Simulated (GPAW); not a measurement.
Planning a run of GPAW 26.7.0 on CsSnBr3 (Pm-3m). The input:

```python
import json
import numpy as np
from gpaw.mpi import world
from gpaw import GPAW

calc = GPAW('gs.gpw').fixed_density(kpts={'size': (4, 4, 4), 'gamma': True},
    parallel={'domain': 1, 'band': 1},
    txt='nscf.txt')
calc.diagonalize_full_hamiltonian(nbands=333)
calc.write('full.gpw', mode='all')
res = {}
kpts = calc.get_ibz_k_points()
res['kpts'] = kpts
res['eigenvalues'] = [calc.get_eigenvalues(kpt=k) for k in range(len(kpts))]
res['n_electrons'] = calc.get_number_of_electrons()

if world.rank == 0:
    with open('result.json', 'w') as f:
        json.dump(res, f, default=lambda x: x.tolist())
```

```sh
mpirun -n 8 gpaw python run.py
```

The stored states that it reads are on a 4×4×4 mesh. Symmetry: Pm-3m, No. 221, cubic system. The conventional cell has a = 5.839 Å, b = 5.839 Å, c = 5.839 Å, α = 90.00°, β = 90.00°, γ = 90.00°. Cs has 12 Br at 4.13 Å nearest. Sn has 6 Br at 2.92 Å nearest. Nearest to Br lie 2 Sn at 2.92 Å and 4 Cs at 4.13 Å. Farther neighbours and most contacts between anions are not listed.

Estimate wall time and host memory on 8 MPI ranks of Intel Xeon Platinum 8488C (Sapphire Rapids), shared host.

It took 2.3 min; on shared hardware allow 69 s to 4.6 min. Peak host memory was 11 GiB.

[Paths, hosts, dates, memory and timing lines, banners, echoed tables and standing remarks are left out of the program output.]

[Logs are printed without paths, hosts, clocks, repeated set-up lines and the standing remarks that a program may print on its own settings, such as how far it seeks lower states.]

[Runs of the session that timed out or met a known fault of the program may be left out.]

[Hosts, paths, dates, database ids (printed as entryN), source tags and the programs' standing remarks are cut or masked in the printed files.]
